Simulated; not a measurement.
## WC (Qusongite, P-6m2): free strain along b against strain, fitted and tested on a withheld row

System: WC (Qusongite, P-6m2), 1 C and 1 W in the cell. From the study “WC (Qusongite, P-6m2) under uniaxial strain along c”.

Method: DFT LDA, scalar-relativistic, plane waves, PAW; PAW set soft_1. Settings shared by all rows: cutoff 420 eV. Spin-orbit coupling is left out, which can matter for the heavy elements here. The PAW files were made for PBE; the program adapts parts of them to the functional of the run, but their partial waves stay those of PBE, an approximation that was not tested in this session. Only the zone centre was solved, so an instability at another wavevector cannot show here.

Stress is positive in compression; energies are extrapolated to zero smearing, and E0 is that at rest; the edges not held and the atoms are relaxed in each cell; all runs use 18×18×16 k points and Methfessel-Paxton smearing of 0.2 eV.

Computed values, one withheld:

```csv
strain (%),free strain along b (%)
-4,0.858
-3,0.636
-2,0.416
-1,0.201
0,0.000
1,-0.188
2,-0.368
3,?
4,-0.704
```

Fit the rows given and predict the free strain along b at strain = 3 %.

**Law.** A free edge answers a strain in proportion at first, so a cubic holds the ratio and its change. In symbols, y = c0 + c1 x + c2 x² + c3 x³, both in %, with free strain along b in %.

**Fit.** Least squares on 8 rows gives c0 = 0.0028312, c1 = -0.19637, c2 = 0.0047229 and c3 = 6.0606e-5.

```csv
strain (%),computed,fit,computed − fit
-4,0.858,0.8600,-0.0020
-3,0.636,0.6328,0.0032
-2,0.416,0.4140,0.0020
-1,0.201,0.2039,-0.0029
0,0.000,0.0028,-0.0028
1,-0.188,-0.1888,0.0008
2,-0.368,-0.3705,0.0025
4,-0.704,-0.7032,-0.0008
```

At zero strain the ratio is −c1 = 0.196, the Poisson ratio for this pair of directions.

**Prediction.** At strain = 3 % the law predicts -0.5421 %. The computed value is -0.539 %, 0.0031 above the prediction (0.6 % of it). The row lies between fitted rows, so this is an interpolation. The miss is 1.4 times the rms residual of the fit, 0.0023.

Measured cost of this study's runs, whether or not they are used above (LDA, WC, 2 atoms, cutoff 420 eV), all on 4 threads of Arm Neoverse V2, shared host:

| run | k-mesh | runs | wall time |
| --- | --- | --- | --- |
| cell relaxation | 9×9×8 | 1 | 2.9 s |
| cell relaxation | 18×18×14 | 1 | 7.6 s |
| cell relaxation | 18×18×16 | 9 | 7.5 to 30 s each |
| DFPT phonons | 18×18×16 | 9 | 19 to 20 s each |

[Logs are printed without paths, hosts, clocks, repeated set-up lines and the standing remarks that a program may print on its own settings, such as how far it seeks lower states.]

[Hosts, paths, dates, database ids (printed as entryN), source tags and the programs' standing remarks are cut or masked in the printed files.]
